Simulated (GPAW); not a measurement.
# Optical response of MnAs

Aim: the dielectric function of MnAs, and the optical constants that follow from it. The cell comes from an older database entry, whose edges can differ from later determinations, mostly by under a per cent.

Method: DFT, LDA, plane-wave PAW (GPAW data sets), scalar-relativistic, RPA, optical limit, in GPAW 26.7.0.

Report form: the programs' logs are mostly left out.

The database entry behind the starting cell differs from later determinations by our own check (0.1 to 0.3 % short, probably kX units), so it need not match the best structure at ambient conditions.

## (1) Set-up

Symmetry: P6_3/mmc, No. 194, hexagonal system. The conventional cell has a = 3.710 Å, b = 3.710 Å, c = 5.691 Å, α = 90.00°, β = 90.00°, γ = 120.00°. Nearest to As lie 6 Mn at 2.57 Å. Nearest to Mn lie 6 As at 2.57 Å and 2 Mn at 2.85 Å. Farther neighbours are not listed.

## (2) Ground state

First the ground state: is it a metal or has it a gap?

This step: DFT, LDA, plane-wave PAW (GPAW data sets), scalar-relativistic, ground state (GPAW 26.7.0).

gs.py reads:

```python
from ase import Atoms
from ase.dft.bandgap import bandgap
from gpaw import GPAW, PW, FermiDirac

atoms = Atoms(['As', 'As', 'Mn', 'Mn'],
              cell=[[3.709999999977, 0.000000000000, 0.000000000000],
                    [-1.854999999988, 3.212954248020, 0.000000000000],
                    [0.000000000000, 0.000000000000, 5.691000000000]],
              scaled_positions=[[0.666666666667, 0.333333333333, 0.750000000000],
                                [0.333333333333, 0.666666666667, 0.250000000000],
                                [0.000000000000, 0.000000000000, 0.500000000000],
                                [0.000000000000, 0.000000000000, 0.000000000000]],
              pbc=[True, True, True])
atoms.set_initial_magnetic_moments([0.0, 0.0, 4.0, 4.0])
atoms.calc = GPAW(mode=PW(500), xc='LDA', kpts={'size': (9, 9, 4), 'gamma': True},
                  occupations=FermiDirac(0.05), maxiter=150, txt='gs.txt')
print('energy (eV)', atoms.get_potential_energy())
print('Fermi level (eV)', atoms.calc.get_fermi_level())
print('valence electrons', atoms.calc.get_number_of_electrons())
print('gap (eV)', bandgap(atoms.calc, output=None)[0])
print('direct gap (eV)', bandgap(atoms.calc, direct=True, output=None)[0])
print('moments', atoms.get_magnetic_moments().round(3).tolist())
atoms.calc.write('gs.gpw')
```

The run is started by

```bash
> OMP_NUM_THREADS=1 python gs.py
```

Elapsed: 87 s, on 1 thread of Arm Neoverse V2, shared host; peak memory 0.24 GiB.

Numbers from this step:

| Item | Value |
| --- | --- |
| energy | -32.54 eV |
| Fermi energy | 7.424 eV |
| electrons | 40 |
| site moments | -0.088, -0.088, 2.889, 2.889 μB |

There are states at the Fermi level within the smearing, so the occupations stay smeared and the carriers get a Drude term.

## (3) Bands for the response

The response needs many more empty bands than the density does.

This step: DFT, LDA, plane-wave PAW (GPAW data sets), scalar-relativistic, bands at fixed density (GPAW 26.7.0).

nscf.py reads:

```python
from ase.dft.bandgap import bandgap
from gpaw import GPAW, FermiDirac

calc = GPAW('gs.gpw').fixed_density(kpts={'size': (12, 12, 12), 'gamma': True}, nbands=60, convergence={'bands': 54},
                                    occupations=FermiDirac(0.05), txt='nscf.txt')
print('gap (eV)', bandgap(calc, output=None)[0])
print('direct gap (eV)', bandgap(calc, direct=True, output=None)[0])
print('top band over the Fermi level (eV)', min(calc.get_eigenvalues(kpt=k)[53] for k in range(len(calc.get_ibz_k_points()))) - calc.get_fermi_level())
calc.write('full.gpw', mode='all')
```

The run is started by

```bash
> OMP_NUM_THREADS=1 python nscf.py
```

Elapsed: 15 min, on 1 thread; peak memory 0.9 GiB.

## (4) Dielectric function, RPA

Local fields let the induced charge screen the field inside the cell, which as a rule lowers ε, most along directions where the density is uneven.

This step: DFT, LDA, plane-wave PAW (GPAW data sets), scalar-relativistic, RPA, optical limit (GPAW 26.7.0).

df.py reads:

```python
from gpaw.response.df import DielectricFunction

df = DielectricFunction('full.gpw', frequencies={'type': 'nonlinear', 'domega0': 0.03, 'omega2': 8},
                        ecut=30,
                        eta=0.1,
                        nbands=54,
                        rate=0.05,
                        txt='df.txt')
for direction in ['x', 'z']:
    df.get_dielectric_function(xc='RPA', direction=direction, filename=f'df_{direction}.csv')
```

The run is started by

```bash
> OMP_NUM_THREADS=1 python df.py
```

The job ended after 2.8 min (1 thread; peak memory 0.32 GiB).

Sum at mesh points, not converged in k. Im ε against photon energy; read off at these points:

| photon energy (eV) | E ∥ x | E ∥ z |
| --- | --- | --- |
| 0.5 | 50.3 | 46.2 |
| 1.0 | 32.1 | 26.1 |
| 1.5 | 17.6 | 17.8 |
| 2.0 | 14.7 | 14.0 |
| 2.5 | 12.9 | 11.7 |
| 3.0 | 13.3 | 11.3 |
| 3.5 | 14.1 | 13.4 |
| 4.0 | 12.5 | 12.3 |
| 4.5 | 10.0 | 10.2 |
| 5.0 | 8.47 | 10.3 |
| 5.5 | 6.49 | 8.35 |
| 6.0 | 5.05 | 3.97 |
| 6.5 | 3.77 | 3.47 |
| 7.0 | 3.16 | 4.00 |
| 7.5 | 3.78 | 4.02 |
| 8.0 | 4.69 | 3.99 |
| 8.5 | 3.91 | 3.22 |
| 9.0 | 3.77 | 2.63 |
| 9.5 | 2.51 | 2.51 |
| 10.0 | 2.26 | 2.31 |
| 10.5 | 2.58 | 2.21 |
| 11.0 | 1.99 | 1.89 |
| 11.5 | 1.69 | 1.60 |
| 12.0 | 1.42 | 1.41 |
| 12.5 | 1.34 | 1.37 |
| 13.0 | 1.09 | 1.24 |
| 13.5 | 0.998 | 1.07 |
| 14.0 | 0.920 | 1.04 |
| 14.5 | 0.930 | 0.922 |

Values under 1 per cm are given as 1; sum at mesh points, not converged in k. Absorption coefficient against photon energy:

| photon energy (eV) | E ∥ x (1/cm) | E ∥ z (1/cm) |
| --- | --- | --- |
| 0.492 | 3.1e5 | 4.2e5 |
| 1.010 | 4.8e5 | 4.4e5 |
| 1.486 | 4.7e5 | 4.7e5 |
| 1.985 | 5.0e5 | 5.2e5 |
| 2.508 | 5.9e5 | 6.0e5 |
| 3.018 | 7.2e5 | 6.3e5 |
| 3.510 | 9.0e5 | 8.6e5 |
| 3.980 | 1.1e6 | 1.0e6 |
| 4.516 | 1.1e6 | 1.2e6 |
| 4.981 | 1.2e6 | 1.2e6 |
| 5.515 | 1.3e6 | 1.5e6 |
| 6.021 | 1.2e6 | 1.3e6 |
| 6.494 | 1.3e6 | 1.2e6 |
| 6.985 | 1.0e6 | 1.1e6 |
| 7.496 | 1.0e6 | 1.2e6 |
| 8.026 | 1.4e6 | 1.3e6 |
| 8.516 | 1.4e6 | 1.5e6 |
| 9.023 | 1.6e6 | 1.4e6 |
| 9.483 | 1.5e6 | 1.4e6 |
| 10.026 | 1.4e6 | 1.4e6 |
| 10.519 | 1.5e6 | 1.4e6 |
| 11.029 | 1.6e6 | 1.5e6 |
| 11.479 | 1.5e6 | 1.4e6 |
| 12.023 | 1.4e6 | 1.4e6 |
| 12.504 | 1.5e6 | 1.4e6 |
| 13.000 | 1.4e6 | 1.4e6 |
| 13.512 | 1.3e6 | 1.3e6 |
| 14.040 | 1.3e6 | 1.3e6 |
| 14.493 | 1.3e6 | 1.3e6 |

Sum at mesh points, not converged in k. The Im ε, E ∥ x by photon energy; read off at these points:

| photon energy (eV) | without local fields | with local fields |
| --- | --- | --- |
| 0.5 | 50.4 | 50.3 |
| 1.0 | 32.1 | 32.1 |
| 1.5 | 17.5 | 17.6 |
| 2.0 | 14.6 | 14.7 |
| 2.5 | 12.9 | 12.9 |
| 3.0 | 13.2 | 13.3 |
| 3.5 | 14.0 | 14.1 |
| 4.0 | 12.3 | 12.5 |
| 4.5 | 9.91 | 10.0 |
| 5.0 | 8.49 | 8.47 |
| 5.5 | 6.67 | 6.49 |
| 6.0 | 5.32 | 5.05 |
| 6.5 | 4.01 | 3.77 |
| 7.0 | 3.41 | 3.16 |
| 7.5 | 4.20 | 3.78 |
| 8.0 | 5.23 | 4.69 |
| 8.5 | 4.34 | 3.91 |
| 9.0 | 4.21 | 3.77 |
| 9.5 | 2.83 | 2.51 |
| 10.0 | 2.82 | 2.26 |
| 10.5 | 3.11 | 2.58 |
| 11.0 | 2.19 | 1.99 |
| 11.5 | 1.82 | 1.69 |
| 12.0 | 1.53 | 1.42 |
| 12.5 | 1.47 | 1.34 |
| 13.0 | 1.18 | 1.09 |
| 13.5 | 1.04 | 0.998 |
| 14.0 | 0.846 | 0.920 |
| 14.5 | 0.768 | 0.930 |

Sum at mesh points, not converged in k. The loss function −Im 1/ε at q → 0 by energy loss; read off at these points:

| energy loss (eV) | E ∥ x | E ∥ z |
| --- | --- | --- |
| 0.50 | 0.0172 | 0.00791 |
| 1.00 | 0.0279 | 0.0338 |
| 1.50 | 0.0565 | 0.0558 |
| 2.00 | 0.0663 | 0.0710 |
| 2.50 | 0.0753 | 0.0854 |
| 3.00 | 0.0730 | 0.0817 |
| 3.50 | 0.0703 | 0.0730 |
| 4.00 | 0.0788 | 0.0814 |
| 4.50 | 0.0949 | 0.0912 |
| 5.00 | 0.105 | 0.0940 |
| 5.50 | 0.119 | 0.0889 |
| 6.00 | 0.156 | 0.124 |
| 6.50 | 0.173 | 0.211 |
| 7.00 | 0.290 | 0.232 |
| 7.27 | 0.295 | 0.239 |
| 7.50 | 0.264 | 0.233 |
| 8.00 | 0.207 | 0.229 |
| 8.50 | 0.230 | 0.225 |
| 9.00 | 0.207 | 0.273 |
| 9.50 | 0.254 | 0.304 |
| 10.00 | 0.355 | 0.344 |
| 10.50 | 0.316 | 0.362 |
| 11.00 | 0.315 | 0.374 |
| 11.50 | 0.368 | 0.440 |
| 12.00 | 0.449 | 0.510 |
| 12.50 | 0.488 | 0.523 |
| 13.00 | 0.550 | 0.610 |
| 13.50 | 0.663 | 0.707 |
| 14.00 | 0.778 | 0.729 |
| 14.50 | 0.821 | 0.872 |

Sum at mesh points, not converged in k. Reflectivity at normal incidence against photon energy; read off at these points:

| photon energy (eV) | E ∥ x (%) | E ∥ z (%) |
| --- | --- | --- |
| 0.50 | 73.8 | 86.6 |
| 1.00 | 67.5 | 65.3 |
| 1.50 | 53.0 | 53.5 |
| 2.00 | 45.9 | 46.9 |
| 2.50 | 43.5 | 44.1 |
| 3.00 | 43.9 | 40.0 |
| 3.50 | 46.0 | 44.8 |
| 4.00 | 48.5 | 45.9 |
| 4.50 | 47.5 | 49.0 |
| 5.00 | 48.6 | 47.0 |
| 5.27 | 50.6 | 51.5 |
| 5.50 | 50.4 | 55.2 |
| 5.87 | 47.2 | 61.3 |
| 6.00 | 46.0 | 57.4 |
| 6.50 | 48.8 | 43.7 |
| 7.00 | 33.0 | 35.2 |
| 7.50 | 26.9 | 34.7 |
| 8.00 | 34.3 | 36.2 |
| 8.33 | 37.7 | 43.9 |
| 8.50 | 36.7 | 43.2 |
| 9.00 | 42.4 | 41.3 |
| 9.22 | 45.0 | 39.2 |
| 9.50 | 44.8 | 38.5 |
| 10.00 | 35.6 | 36.1 |
| 10.50 | 36.2 | 35.5 |
| 11.00 | 43.0 | 38.8 |
| 11.50 | 42.0 | 37.6 |
| 12.00 | 40.0 | 36.2 |
| 12.50 | 39.0 | 36.1 |
| 13.00 | 40.5 | 33.7 |
| 13.50 | 37.4 | 33.4 |
| 14.00 | 34.9 | 33.0 |
| 14.50 | 32.8 | 30.9 |

From ε follow the optical constants at some laser and lamp lines:

| wavelength (nm) | n x | k x | R (%) x | 1/α x | n z | k z | R (%) z | 1/α z |
| --- | --- | --- | --- | --- | --- | --- | --- | --- |
| 1064 | 2.93 | 4.055 | 63.2 | 21 nm | 2.88 | 3.916 | 62.1 | 22 nm |
| 633 | 2.93 | 2.487 | 45.8 | 20 nm | 2.67 | 2.579 | 46.9 | 20 nm |
| 532 | 2.82 | 2.402 | 44.6 | 18 nm | 2.62 | 2.598 | 47.2 | 16 nm |
| 450 | 2.90 | 2.228 | 42.5 | 16 nm | 2.61 | 2.025 | 39.1 | 18 nm |
| 365 | 2.84 | 2.355 | 44.0 | 12 nm | 2.92 | 2.289 | 43.3 | 13 nm |
| 248 | 1.73 | 2.451 | 48.6 | 8.1 nm | 2.07 | 2.486 | 46.9 | 7.9 nm |
| 193 | 1.05 | 1.989 | 48.5 | 7.7 nm | 0.97 | 1.782 | 44.9 | 8.6 nm |

In reflection the computed colour is light grey: x = 0.322, y = 0.341, luminous reflectivity 46 %.

## (5) Results

**Reading.** At this level (LDA, RPA) MnAs is a metal. The mesh is too coarse to trust the carriers' weight, the reflectivity or the colour to better than tens of per cent. In reflection the computed colour is light grey: x = 0.322, y = 0.341, luminous reflectivity 46 %. The carriers' damping of 0.05 eV is typed, not computed; it shapes the response at the lowest energies. The magnetic state comes from one start and need not be the lowest. In this version of GPAW the matrix elements of the optical limit are incomplete, which can lower ε − 1 by up to a tenth where first-row anions or d states rule, and shift it by more in d metals. GPAW's carrier term has the form −ωp²/(ω + i·rate)², which damps like twice the rate and fails at low energy, so the curves leave the lowest energies out. The sum runs over mesh points 0.16 Å⁻¹ apart with no interpolation, so peaks are partly noise of the mesh, and the Drude plasma energy, a sum over the Fermi surface, isn't converged.

[Machine, clock and banner lines and Python warnings are left out of the logs.]

[Logs are printed without paths, hosts, clocks, repeated set-up lines and the standing remarks that a program may print on its own settings, such as how far it seeks lower states.]

[Hosts, paths, dates, database ids (printed as entryN), source tags and the programs' standing remarks are cut or masked in the printed files.]
